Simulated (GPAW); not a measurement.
# Cost against accuracy in the optics of SrCoS3 (model structure)

Settings are changed, step by step, from a base run on SrCoS3 (model structure). The cell was made here by substitution or stacking, whether or not such a phase is known. It was built so: All O replaced by S in the Pm-3m structure of SrCoO3. The cell given below was relaxed beforehand with the unnamed code.

Method: DFT, LDA, plane-wave PAW (GPAW data sets), scalar-relativistic, RPA, optical limit, in GPAW 26.7.0.

## Step 1: Set-up

It takes space group Pm-3m (No. 221, cubic). The conventional cell has a = 4.476 Å, b = 4.476 Å, c = 4.476 Å, α = 90.00°, β = 90.00°, γ = 90.00°. Nearest to Sr lie 12 S at 3.16 Å. Co has 6 S at 2.24 Å nearest. S has 2 Co at 2.24 Å and 4 Sr at 3.16 Å nearest. All O replaced by S in the Pm-3m structure of SrCoO3. Farther neighbours and most contacts between anions are not listed.

## Step 2: Ground state

First the ground state: is it a metal or has it a gap?

This step: DFT, LDA, plane-wave PAW (GPAW data sets), scalar-relativistic, ground state (GPAW 26.7.0).

Input file gs.py:

```python
from ase import Atoms
from ase.dft.bandgap import bandgap
from gpaw import GPAW, PW, FermiDirac

atoms = Atoms(['Sr', 'Co', 'S', 'S', 'S'],
              cell=[[4.47588501, 0.00000000, 0.00000000],
                    [0.00000000, 4.47588501, 0.00000000],
                    [0.00000000, 0.00000000, 4.47588501]],
              scaled_positions=[[1.00000000, 0.00000000, 0.00000000],
                                [0.50000000, 0.50000000, 0.50000000],
                                [0.50000000, 1.00000000, 0.50000000],
                                [0.00000000, 0.50000000, 0.50000000],
                                [0.50000000, 0.50000000, 1.00000000]],
              pbc=[True, True, True])
atoms.set_initial_magnetic_moments([0.0, 2.0, 0.0, 0.0, 0.0])
atoms.calc = GPAW(mode=PW(450), xc='LDA', kpts={'size': (5, 5, 5), 'gamma': True},
                  occupations=FermiDirac(0.05), maxiter=150, txt='gs.txt')
print('energy (eV)', atoms.get_potential_energy())
print('Fermi level (eV)', atoms.calc.get_fermi_level())
print('valence electrons', atoms.calc.get_number_of_electrons())
print('gap (eV)', bandgap(atoms.calc, output=None)[0])
print('direct gap (eV)', bandgap(atoms.calc, direct=True, output=None)[0])
print('moments', atoms.get_magnetic_moments().round(3).tolist())
atoms.calc.write('gs.gpw')
```

On the command line:

```bash
OMP_NUM_THREADS=1 python gs.py
```

Numbers of over 12 decimals in the logs are rounded to 6 here.

The program printed:

```text
__  _  _
 | _ |_)|_||  |
 |__||  | ||/\| - 26.7.0

Versions:
  Python: 3.12.14
  ASE:    3.29.0
  Numpy:  2.5.5
  Scipy:  1.18.1
  Libxc:  7.0.0

Input parameters:
  mode=PW(ecut=450.000000),
  kpts=MonkhorstPack(size=(5, 5, 5), gamma=True),
  maxiter=150,
  occupations=Occupations(name='fermi-dirac', width=0.05, fixmagmom=False),
  xc=XC(name='LDA')

Diagonalizing LCAO Hamiltonian
Converting LCAO to pw mode
[...]
|         13 |         5.729 |     1.000 |         5.985 |     1.000 |
[...]
|         24 |        11.299 |     0.000 |        11.450 |     0.000 |
|         25 |        13.399 |     0.000 |        11.450 |     0.000 |

No gap
No difference between direct/indirect transitions

--- standard output ---
energy (eV) -29.223897
Fermi level (eV) 7.159288
valence electrons 37.0
gap (eV) 0.0
direct gap (eV) 0.0
moments [0.01, 0.881, 0.137, 0.137, 0.137]
[key lines of the parts left out:]
Converged in 13 steps
Free energy:     -29.253866
dipole moment: (-31.872927, -31.872927, -31.872927)  # |e|*Ang
```

Elapsed: 21 s, on 1 thread of Arm Neoverse V2, shared host; peak memory 0.17 GiB.

Numbers from this step:

```
energy       : -29.22 eV
Fermi energy : 7.159 eV
electrons    : 37
site moments : 0.01, 0.881, 0.137, 0.137, 0.137 μB
```

There are states at the Fermi level within the smearing, so the occupations stay smeared and the carriers get a Drude term.

## Step 3: Bands for the response

At the fixed density, many empty bands are solved on the mesh of the response, since the spectrum sums over them.

This step: DFT, LDA, plane-wave PAW (GPAW data sets), scalar-relativistic, bands at fixed density (GPAW 26.7.0).

Input file nscf.py:

```python
from ase.dft.bandgap import bandgap
from gpaw import GPAW, FermiDirac

calc = GPAW('gs.gpw').fixed_density(kpts={'size': (8, 8, 8), 'gamma': True}, nbands=44, convergence={'bands': 38},
                                    occupations=FermiDirac(0.05), txt='nscf.txt')
print('gap (eV)', bandgap(calc, output=None)[0])
print('direct gap (eV)', bandgap(calc, direct=True, output=None)[0])
calc.write('full.gpw', mode='all')
```

On the command line:

```bash
OMP_NUM_THREADS=1 python nscf.py
```

The program printed:

```text
Diagonalizing LCAO Hamiltonian
Converting LCAO to pw mode
convergence criteria:
- Maximum integral of absolute [eigenst]ate change: 4e-08 eV^2 / valence electron
maximum number of iterations: 150

SCF iterations
|iter     |      energy | eigst |  dens |  magmom |
|iter:   1||             | +2.94 |       |  +1.6357|
|iter:   2||             | +1.79 |       |  +1.6357|
|iter:   3||             | +1.02 |       |  +1.6357|
[...]
|iter:  19||             | -6.96 |       |  +1.6357|
|iter:  20||             | -7.30 |       |  +1.6357|
|iter:  21||             | -7.59c|       |  +1.6357|
SCF steps: 21
  __  _  _
 | _ |_)|_||  |
 |__||  | ||/\| - 26.7.0

Versions:
  Python: 3.12.14
  ASE:    3.29.0
  Numpy:  2.5.5
  Scipy:  1.18.1
  Libxc:  7.0.0

Input parameters:
  mode=PW(ecut=450.000000),
  convergence={'bands': 38},
  gpts=array([24, 24, 24]),
  kpts=MonkhorstPack(size=(8, 8, 8), gamma=True),
  maxiter=150,
  nbands=44,
  occupations=Occupations(name='fermi-dirac', width=0.05, fixmagmom=False),
  parallel={},
  xc=XC(name='LDA')

--- standard output ---
gap (eV) 0.0
direct gap (eV) 0.0
```

Wall time 2.7 min (1 thread); peak memory 0.29 GiB.

## Step 4: Dielectric function, RPA

Local fields let the induced charge screen the field inside the cell, which as a rule lowers ε, most along directions where the density is uneven.

This step: DFT, LDA, plane-wave PAW (GPAW data sets), scalar-relativistic, RPA, optical limit (GPAW 26.7.0).

Input file df.py:

```python
from gpaw.response.df import DielectricFunction

df = DielectricFunction('full.gpw', frequencies={'type': 'nonlinear', 'domega0': 0.03, 'omega2': 8},
                        ecut=80,
                        eta=0.15,
                        nbands=38,
                        rate=0.03,
                        txt='df.txt')
for direction in ['x']:
    df.get_dielectric_function(xc='RPA', direction=direction, filename=f'df_{direction}.csv')
```

On the command line:

```bash
OMP_NUM_THREADS=1 python df.py
```

The program printed:

```text
Using integrator: PointIntegrator
NonLinearFrequencyDescriptor(from 0.000 to 50.622 eV, 467 points)
Nonperiodic BCs:  [False False False]
Using integrator: PointIntegrator
NonLinearFrequencyDescriptor(from 0.000 to 50.622 eV, 467 points)
Nonperiodic BCs:  [False False False]
Using integrator: PointIntegrator

Calculating chi0 body with:
    Ground state adapter containing:
    Number of spins: 2
    Number of kpoints: 512
    Number of irreducible kpoints: 35
    Number of completely occupied states: 13
    Number of partially occupied states: 21

[...]
Integral kind: spectral function wings

Calculating drude chi0 with:
    Number of frequency points:467
    Plasma frequency decay rate: 0.03 eV

    Ground state adapter containing:
    Number of spins: 2
    Number of kpoints: 512
    Number of irreducible kpoints: 35
    Number of completely occupied states: 13
    Number of partially occupied states: 21

Symmetries of q_c:
    Direct symmetries (Uq -> q): 48
    Indirect symmetries (TUq -> q): 0
In total 48 allowed symmetries.

35 groups of equivalent kpoints. 93.1640625% reduction.

Integral kind: intraband
Plasma frequency:
[[5.22+0.j 0.  +0.j 0.  +0.j]
 [0.  +0.j 5.22+0.j 0.  +0.j]
 [0.  +0.j 0.  +0.j 5.22+0.j]]
```

The job ended after 28 s (1 thread; peak memory 0.73 GiB).

Sum at mesh points, not converged in k. Im ε, E ∥ x against photon energy; read off at these points:

| photon energy (eV) | Im ε, E ∥ x |
| --- | --- |
| 0.50 | 76.4 |
| 1.00 | 25.1 |
| 1.50 | 10.1 |
| 2.00 | 6.37 |
| 2.50 | 4.65 |
| 3.00 | 3.35 |
| 3.50 | 2.67 |
| 4.00 | 2.55 |
| 4.50 | 3.79 |
| 5.00 | 5.29 |
| 5.42 | 6.25 |
| 5.50 | 6.14 |
| 6.00 | 4.30 |
| 6.50 | 4.10 |
| 7.00 | 3.24 |
| 7.50 | 3.21 |
| 8.00 | 2.95 |
| 8.50 | 3.34 |
| 9.00 | 4.40 |
| 9.09 | 4.55 |
| 9.50 | 3.99 |
| 10.00 | 3.85 |
| 10.50 | 3.38 |
| 11.00 | 2.87 |
| 11.50 | 2.64 |
| 12.00 | 2.23 |
| 12.50 | 1.80 |
| 13.00 | 1.57 |
| 13.50 | 1.42 |
| 14.00 | 1.27 |

The most distinct maxima of the Im ε, E ∥ x lie at 5.42 and 9.09 eV, the highest at 5.42 eV. 

## Step 5: Broadening, 0.3 eV

Only the lines' width or shape changes, not the transitions.

df.py, as its differences from that of step 4:

```diff
@@ -4,3 +4,3 @@
                         ecut=80,
-                        eta=0.15,
+                        eta=0.3,
                         nbands=38,
```

On the command line:

```bash
OMP_NUM_THREADS=1 python df.py
```

The program printed:

```text
Using integrator: PointIntegrator
NonLinearFrequencyDescriptor(from 0.000 to 50.622 eV, 467 points)
Nonperiodic BCs:  [False False False]
Using integrator: PointIntegrator
NonLinearFrequencyDescriptor(from 0.000 to 50.622 eV, 467 points)
Nonperiodic BCs:  [False False False]
Using integrator: PointIntegrator

Calculating chi0 body with:
    Ground state adapter containing:
    Number of spins: 2
    Number of kpoints: 512
    Number of irreducible kpoints: 35
    Number of completely occupied states: 13
    Number of partially occupied states: 21

[...]
Integral kind: spectral function wings

Calculating drude chi0 with:
    Number of frequency points:467
    Plasma frequency decay rate: 0.03 eV

    Ground state adapter containing:
    Number of spins: 2
    Number of kpoints: 512
    Number of irreducible kpoints: 35
    Number of completely occupied states: 13
    Number of partially occupied states: 21

Symmetries of q_c:
    Direct symmetries (Uq -> q): 48
    Indirect symmetries (TUq -> q): 0
In total 48 allowed symmetries.

35 groups of equivalent kpoints. 93.1640625% reduction.

Integral kind: intraband
Plasma frequency:
[[5.22+0.j 0.  +0.j 0.  +0.j]
 [0.  +0.j 5.22+0.j 0.  +0.j]
 [0.  +0.j 0.  +0.j 5.22+0.j]]
```

It took 28 s on 1 thread; peak memory 0.73 GiB.

The runs together. The Im ε by photon energy; read off at these points:

| photon energy (eV) | base run | broadening, 0.3 eV |
| --- | --- | --- |
| 0.50 | 76.4 | 65.6 |
| 1.00 | 25.1 | 24.5 |
| 1.50 | 10.1 | 11.3 |
| 2.00 | 6.37 | 6.90 |
| 2.50 | 4.65 | 4.90 |
| 3.00 | 3.35 | 3.61 |
| 3.50 | 2.67 | 2.98 |
| 4.00 | 2.55 | 2.94 |
| 4.50 | 3.79 | 3.79 |
| 5.00 | 5.29 | 4.93 |
| 5.42 | 6.25 | 5.49 |
| 5.50 | 6.14 | 5.46 |
| 6.00 | 4.30 | 4.41 |
| 6.50 | 4.10 | 3.93 |
| 7.00 | 3.24 | 3.35 |
| 7.50 | 3.21 | 3.23 |
| 8.00 | 2.95 | 3.08 |
| 8.50 | 3.34 | 3.37 |
| 9.00 | 4.40 | 4.00 |
| 9.09 | 4.55 | 4.07 |
| 9.15 | 4.51 | 4.08 |
| 9.50 | 3.99 | 3.90 |
| 10.00 | 3.85 | 3.69 |
| 10.50 | 3.38 | 3.27 |
| 11.00 | 2.87 | 2.86 |
| 11.50 | 2.64 | 2.58 |
| 12.00 | 2.23 | 2.22 |
| 12.50 | 1.80 | 1.85 |
| 13.00 | 1.57 | 1.61 |
| 13.50 | 1.42 | 1.46 |
| 14.00 | 1.27 | 1.33 |

## Step 6: Local-field cutoff, 15 eV

The size of the dielectric matrix is changed.

df.py, as its differences from that of step 5:

```diff
@@ -3,4 +3,4 @@
 df = DielectricFunction('full.gpw', frequencies={'type': 'nonlinear', 'domega0': 0.03, 'omega2': 8},
-                        ecut=80,
-                        eta=0.3,
+                        ecut=15,
+                        eta=0.15,
                         nbands=38,
```

On the command line:

```bash
OMP_NUM_THREADS=1 python df.py
```

The program printed:

```text
Using integrator: PointIntegrator
NonLinearFrequencyDescriptor(from 0.000 to 50.622 eV, 467 points)
Nonperiodic BCs:  [False False False]
Using integrator: PointIntegrator
NonLinearFrequencyDescriptor(from 0.000 to 50.622 eV, 467 points)
Nonperiodic BCs:  [False False False]
Using integrator: PointIntegrator

Calculating chi0 body with:
    Ground state adapter containing:
    Number of spins: 2
    Number of kpoints: 512
    Number of irreducible kpoints: 35
    Number of completely occupied states: 13
    Number of partially occupied states: 21

[...]
Integral kind: spectral function wings

Calculating drude chi0 with:
    Number of frequency points:467
    Plasma frequency decay rate: 0.03 eV

    Ground state adapter containing:
    Number of spins: 2
    Number of kpoints: 512
    Number of irreducible kpoints: 35
    Number of completely occupied states: 13
    Number of partially occupied states: 21

Symmetries of q_c:
    Direct symmetries (Uq -> q): 48
    Indirect symmetries (TUq -> q): 0
In total 48 allowed symmetries.

35 groups of equivalent kpoints. 93.1640625% reduction.

Integral kind: intraband
Plasma frequency:
[[5.22+0.j 0.  +0.j 0.  +0.j]
 [0.  +0.j 5.22+0.j 0.  +0.j]
 [0.  +0.j 0.  +0.j 5.22+0.j]]
```

Elapsed: 22 s, on 1 thread; peak memory 0.29 GiB.

The local-field cutoff is low, so local fields may not be converged.

The runs together. Im ε against photon energy; read off at these points:

| photon energy (eV) | base run | local-field cutoff, 15 eV |
| --- | --- | --- |
| 0.50 | 76.4 | 76.2 |
| 1.00 | 25.1 | 24.9 |
| 1.50 | 10.1 | 9.96 |
| 2.00 | 6.37 | 6.17 |
| 2.50 | 4.65 | 4.49 |
| 3.00 | 3.35 | 3.36 |
| 3.50 | 2.67 | 2.85 |
| 4.00 | 2.55 | 2.84 |
| 4.50 | 3.79 | 4.30 |
| 5.00 | 5.29 | 6.27 |
| 5.37 | 6.23 | 7.42 |
| 5.42 | 6.25 | 7.39 |
| 5.50 | 6.14 | 7.16 |
| 6.00 | 4.30 | 4.86 |
| 6.50 | 4.10 | 4.51 |
| 7.00 | 3.24 | 3.70 |
| 7.50 | 3.21 | 3.70 |
| 8.00 | 2.95 | 3.52 |
| 8.50 | 3.34 | 4.11 |
| 9.00 | 4.40 | 5.58 |
| 9.09 | 4.55 | 5.57 |
| 9.50 | 3.99 | 4.83 |
| 10.00 | 3.85 | 4.54 |
| 10.50 | 3.38 | 3.92 |
| 11.00 | 2.87 | 3.29 |
| 11.50 | 2.64 | 3.01 |
| 12.00 | 2.23 | 2.45 |
| 12.50 | 1.80 | 1.99 |
| 13.00 | 1.57 | 1.48 |
| 13.50 | 1.42 | 1.25 |
| 14.00 | 1.27 | 1.16 |

## Step 7: Coarser mesh, 4×4×4

The spectrum is a sum over the zone, so the mesh is the first thing to converge.

This step: DFT, LDA, plane-wave PAW (GPAW data sets), scalar-relativistic, bands at fixed density (GPAW 26.7.0).

nscf.py, as its differences from that of step 3:

```diff
@@ -3,3 +3,3 @@
 
-calc = GPAW('gs.gpw').fixed_density(kpts={'size': (8, 8, 8), 'gamma': True}, nbands=44, convergence={'bands': 38},
+calc = GPAW('gs.gpw').fixed_density(kpts={'size': (4, 4, 4), 'gamma': True}, nbands=44, convergence={'bands': 38},
                                     occupations=FermiDirac(0.05), txt='nscf.txt')
```

On the command line:

```bash
OMP_NUM_THREADS=1 python nscf.py
```

The program printed:

```text
Diagonalizing LCAO Hamiltonian
Converting LCAO to pw mode
convergence criteria:
- Maximum integral of absolute [eigenst]ate change: 4e-08 eV^2 / valence electron
maximum number of iterations: 150

SCF iterations
|iter     |      energy | eigst |  dens |  magmom |
|iter:   1||             | +2.94 |       |  +1.6357|
|iter:   2||             | +1.80 |       |  +1.6357|
|iter:   3||             | +0.96 |       |  +1.6357|
[...]
|iter:  19||             | -6.80 |       |  +1.6357|
|iter:  20||             | -7.17 |       |  +1.6357|
|iter:  21||             | -7.49c|       |  +1.6357|
SCF steps: 21
  __  _  _
 | _ |_)|_||  |
 |__||  | ||/\| - 26.7.0

Versions:
  Python: 3.12.14
  ASE:    3.29.0
  Numpy:  2.5.5
  Scipy:  1.18.1
  Libxc:  7.0.0

Input parameters:
  mode=PW(ecut=450.000000),
  convergence={'bands': 38},
  gpts=array([24, 24, 24]),
  kpts=MonkhorstPack(size=(4, 4, 4), gamma=True),
  maxiter=150,
  nbands=44,
  occupations=Occupations(name='fermi-dirac', width=0.05, fixmagmom=False),
  parallel={},
  xc=XC(name='LDA')

--- standard output ---
gap (eV) 0.0
direct gap (eV) 0.0
```

Wall time 48 s (1 thread); peak memory 0.2 GiB.

## Step 8: Dielectric function on the coarser mesh, 4×4×4

A change of the response mesh tests the sum over the zone.

This step: DFT, LDA, plane-wave PAW (GPAW data sets), scalar-relativistic, RPA, optical limit (GPAW 26.7.0).

df.py, as its differences from that of step 6:

```diff
@@ -3,3 +3,3 @@
 df = DielectricFunction('full.gpw', frequencies={'type': 'nonlinear', 'domega0': 0.03, 'omega2': 8},
-                        ecut=15,
+                        ecut=80,
                         eta=0.15,
```

On the command line:

```bash
OMP_NUM_THREADS=1 python df.py
```

The program printed:

```text
Using integrator: PointIntegrator
NonLinearFrequencyDescriptor(from 0.000 to 50.622 eV, 467 points)
Nonperiodic BCs:  [False False False]
Using integrator: PointIntegrator
NonLinearFrequencyDescriptor(from 0.000 to 50.622 eV, 467 points)
Nonperiodic BCs:  [False False False]
Using integrator: PointIntegrator

Calculating chi0 body with:
    Ground state adapter containing:
    Number of spins: 2
    Number of kpoints: 64
    Number of irreducible kpoints: 10
    Number of completely occupied states: 13
    Number of partially occupied states: 21

[...]
Integral kind: spectral function wings

Calculating drude chi0 with:
    Number of frequency points:467
    Plasma frequency decay rate: 0.03 eV

    Ground state adapter containing:
    Number of spins: 2
    Number of kpoints: 64
    Number of irreducible kpoints: 10
    Number of completely occupied states: 13
    Number of partially occupied states: 21

Symmetries of q_c:
    Direct symmetries (Uq -> q): 48
    Indirect symmetries (TUq -> q): 0
In total 48 allowed symmetries.

10 groups of equivalent kpoints. 84.375% reduction.

Integral kind: intraband
Plasma frequency:
[[0.87-0.j 0.  +0.j 0.  +0.j]
 [0.  +0.j 0.87-0.j 0.  +0.j]
 [0.  +0.j 0.  +0.j 0.87-0.j]]
```

Wall time 12 s (1 thread); peak memory 0.72 GiB.

The sum runs over mesh points 0.35 Å⁻¹ apart with no interpolation, so peaks are partly noise of the mesh, and the Drude plasma energy, a sum over the Fermi surface, isn't converged.

The Im ε has structure finer than the step of the table below, so its rows give means over 0.5 eV, whole bins alone (the curve runs from 0.305 to 14.3 eV). Peaks (eV: height): base run 5.42: 6.26, 9.09: 4.55; dielectric function on the coarser mesh, 4×4×4 2.17: 6.42, 5.17: 6.45, 5.61: 6.10, 6.49: 5.49, 8.52: 4.25, 10.74: 4.07.

The runs together. Table of Im ε by photon energy; means over each step:

| photon energy (eV) | base run | dielectric function on the coarser mesh, 4×4×4 |
| --- | --- | --- |
| 1.0 | 25.4 | 21.6 |
| 1.5 | 10.4 | 8.54 |
| 2.0 | 6.42 | 5.58 |
| 2.5 | 4.59 | 5.73 |
| 3.0 | 3.30 | 2.94 |
| 3.5 | 2.68 | 2.22 |
| 4.0 | 2.66 | 1.91 |
| 4.5 | 3.71 | 3.29 |
| 5.0 | 5.20 | 5.33 |
| 5.5 | 5.95 | 5.75 |
| 6.0 | 4.47 | 4.14 |
| 6.5 | 3.98 | 4.78 |
| 7.0 | 3.28 | 3.03 |
| 7.5 | 3.22 | 2.85 |
| 8.0 | 2.99 | 3.34 |
| 8.5 | 3.35 | 4.03 |
| 9.0 | 4.22 | 4.04 |
| 9.5 | 4.05 | 3.79 |
| 10.0 | 3.84 | 3.49 |
| 10.5 | 3.34 | 3.96 |
| 11.0 | 2.88 | 3.53 |
| 11.5 | 2.61 | 2.36 |
| 12.0 | 2.23 | 2.23 |
| 12.5 | 1.81 | 1.80 |
| 13.0 | 1.57 | 1.50 |
| 13.5 | 1.43 | 1.42 |
| 14.0 | 1.29 | 1.21 |

## Step 9: Results

What this shows: The carriers' damping of 0.03 eV is typed, not computed; it shapes the response at the lowest energies. The magnetic state comes from one start and need not be the lowest. The curves end at 14 eV, about where the summed bands run out. In this version of GPAW the matrix elements of the optical limit are incomplete, which can lower ε − 1 by up to a tenth where first-row anions or d states rule, and shift it by more in d metals. GPAW's carrier term has the form −ωp²/(ω + i·rate)², which damps like twice the rate and fails at low energy, so the curves leave the lowest energies out. In the base run the sum runs over mesh points 0.18 Å⁻¹ apart with no interpolation, so peaks are partly noise of the mesh, and the Drude plasma energy, a sum over the Fermi surface, isn't converged.

[Machine, clock and banner lines and Python warnings are left out of the logs.]

[Logs are printed without paths, hosts, clocks, repeated set-up lines and the standing remarks that a program may print on its own settings, such as how far it seeks lower states.]

[Hosts, paths, dates, database ids (printed as entryN), source tags and the programs' standing remarks are cut or masked in the printed files.]
